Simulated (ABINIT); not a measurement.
## BP (scaled on purpose to 0.96 of the tabulated volume): shift of the fundamental gap against temperature, fitted and tested on a withheld row

System: BP (scaled on purpose to 0.96 of the tabulated volume), 1 B and 1 P in the cell, space group F-43m. Cell as run: a = 3.165, b = 3.165, c = 3.165 Å, angles 60.0, 60.0, 60.0°, 2 atoms.

Method: DFT LDA, scalar-relativistic, plane waves, PseudoDojo norm-conserving pseudopotentials (ABINIT 10.8.3). Settings shared by all rows: cutoff 38 Ha, 24×24×24 k-mesh, fixed occupations, 4×4×4 q-mesh, fine mesh 24×24×24, 14 bands, sternheimer 1, zcut 0.01 eV, froehlich correction on.

Non-adiabatic Allen-Heine-Cardona theory, fixed cell.

The table, with one value held back:

```
temperature (K)  shift of the fundamental gap (meV)
              0                                -103
            100                                -105
            200                                -110
            300                                -121
            400                                -135
            500                                -153
            600                                -174
            700                                -195
            800                                   ?
```

Q: Fit the rows given and predict the shift of the fundamental gap at temperature = 800 K.

**Law.** In a one-oscillator model the gap shift follows the Bose–Einstein number n = 1/(exp(Θ/T) − 1). A scan over Θ on the fitted rows gives the least misfit at Θ = 750 K, and the rest is a straight line in n. In symbols, ΔE = c0 + c1 n, with shift of the fundamental gap in meV.

**Fit.** Least squares on 8 rows: the means are 0.188115 for n and -137 for the value; the sums about the means are Sxx = 0.273423 and Sxy = -47.2075. So c1 = Sxy/Sxx = -172.65 and c0 = -137 − c1 × 0.188115 = -104.52.

```
temperature (K)         n  computed     fit  computed − fit
              0         0      -103  -104.5             1.5
            100  5.534e-4      -105  -104.6            -0.4
            200  0.024084      -110  -108.7            -1.3
            300  0.089425      -121  -120.0            -1.0
            400   0.18113      -135  -135.8             0.8
            500   0.28722      -153  -154.1             1.1
            600   0.40155      -174  -173.8            -0.2
            700   0.52096      -195  -194.5            -0.5
```

An adiabatic single oscillator would have c0 = c1/2 = -86.3 meV; the fit has c0 = -105 meV. The two need not agree: several modes take part, and in a polar crystal a non-adiabatic part adds to the shift at all temperatures.

**Prediction.** At temperature = 800 K, n = 0.64367, so the law predicts -215.6 meV. The computed value is -217 meV, 1.4 below the prediction (0.6 % of it). The row lies beyond the fitted rows, so this is an extrapolation. The miss is 1.4 times the rms residual of the fit, 1.0.

Measured cost of this study's runs, whether or not they are used above (ABINIT, LDA, BP, 2 atoms, cutoff 38 Ha, q-mesh 4×4×4), all on 4 MPI ranks of Arm Neoverse V1, shared host:

| run | k-mesh | dense mesh | wall time |
| --- | --- | --- | --- |
| phonons and first-order potentials by linear response | 8×8×8 | – | 14 min |
| electron-phonon self-energy | 24×24×24 | 24×24×24 | 2.4 min |

Each time is that of one step. Some steps read the files of earlier runs, which need not all be listed here.

[Launcher and loader lines and one remark on files are left out of these logs.]

[Logs are printed without paths, hosts, clocks, repeated set-up lines and the standing remarks that a program may print on its own settings, such as how far it seeks lower states.]

[Hosts, paths, dates, database ids (printed as entryN), source tags and the programs' standing remarks are cut or masked in the printed files.]
